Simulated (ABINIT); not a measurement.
Two runs on SnO2 (Cassiterite).

Symmetry: P4_2/mnm, No. 136, tetragonal system. The conventional cell has a = 4.738 Å, b = 4.738 Å, c = 3.187 Å, α = 90.00°, β = 90.00°, γ = 90.00°. Nearest to Sn lie 6 O at 2.05 to 2.06 Å. Nearest to O lie 3 Sn at 2.05 to 2.06 Å. Farther neighbours and most contacts between anions are not listed.

```xyz
6
Lattice="4.7380 0.0000 0.0000 0.0000 4.7380 0.0000 0.0000 0.0000 3.1865" Properties=species:S:1:pos:R:3 pbc="T T T"
Sn    0.0000    0.0000    0.0000
Sn    2.3690    2.3690    1.5933
O     1.4550    1.4550    0.0000
O     0.9140    3.8240    1.5933
O     3.2830    3.2830    0.0000
O     3.8240    0.9140    1.5933
```

The cell and positions come from the Crystallography Open Database and are kept as given unless a step says otherwise.

The first (ABINIT, G0W0 on LDA, norm-conserving files, 2×2×4 mesh, 132 bands, screening to 106.1 eV, Godby-Needs plasmon pole) moved the gap on the mesh from 1.14 eV to 2.91 eV.

What gap does the second give (ABINIT, evGW on LDA, norm-conserving files, 2×2×4 mesh, 132 bands, screening to 106.1 eV, Godby-Needs plasmon pole, carried to self-consistency)?

3.66 eV, that is +0.75 eV from the first. Updating W too weakens the screening and widens the gap further.

The 2×2×4 mesh is coarse for this cell, which bears on the long-range parts of exchange and screening.

In the updated screening the q = 0 part is built from Kohn-Sham bands under a rigid shift, the other q from the quasiparticle levels.

Measured cost of this study's runs, whether or not they are used above (ABINIT, LDA, SnO2, 6 atoms, cutoff 42 Ha), all on 8 MPI ranks of Arm Neoverse V2, shared host:

| run | k-mesh | bands | screening cutoff | frequencies | runs | wall time |
| --- | --- | --- | --- | --- | --- | --- |
| SCF | 4×4×6 | – | – | – | 1 | 38 s |
| states at fixed density | 2×2×4 | 144 | – | – | 1 | 60 s |
| screening | 2×2×4 | 132 | 3.9 Ha | plasmon pole | 1 | 45 s |
| G0W0 self-energy | 2×2×4 | 132 | 3.9 Ha | plasmon pole | 1 | 11 s |
| screening, one cycle | 2×2×4 | 132 | 3.9 Ha | plasmon pole | 6 | 20 to 27 s each |
| evGW self-energy, one cycle | 2×2×4 | 132 | 3.9 Ha | plasmon pole | 3 | 59 to 61 s each |

Each time is that of one step. Some steps read the files of earlier runs, which need not all be listed here.

[Paths, hosts, dates, memory and timing lines, banners, echoed tables and standing remarks are left out of the program output.]

[Logs are printed without paths, hosts, clocks, repeated set-up lines and the standing remarks that a program may print on its own settings, such as how far it seeks lower states.]

[Runs of the session that timed out or met a known fault of the program may be left out.]

[Hosts, paths, dates, database ids (printed as entryN), source tags and the programs' standing remarks are cut or masked in the printed files.]

[G0W0 gaps are taken among the corrected bands and points alone; a level outside them can change the order at an edge.]

[Where the unnamed code stands beside ABINIT at settings called matched, ABINIT's density can come from a denser mesh and the files from another edition; pairs whose starting gaps differed by over 0.03 eV were left out, so agreement reads better than it is.]
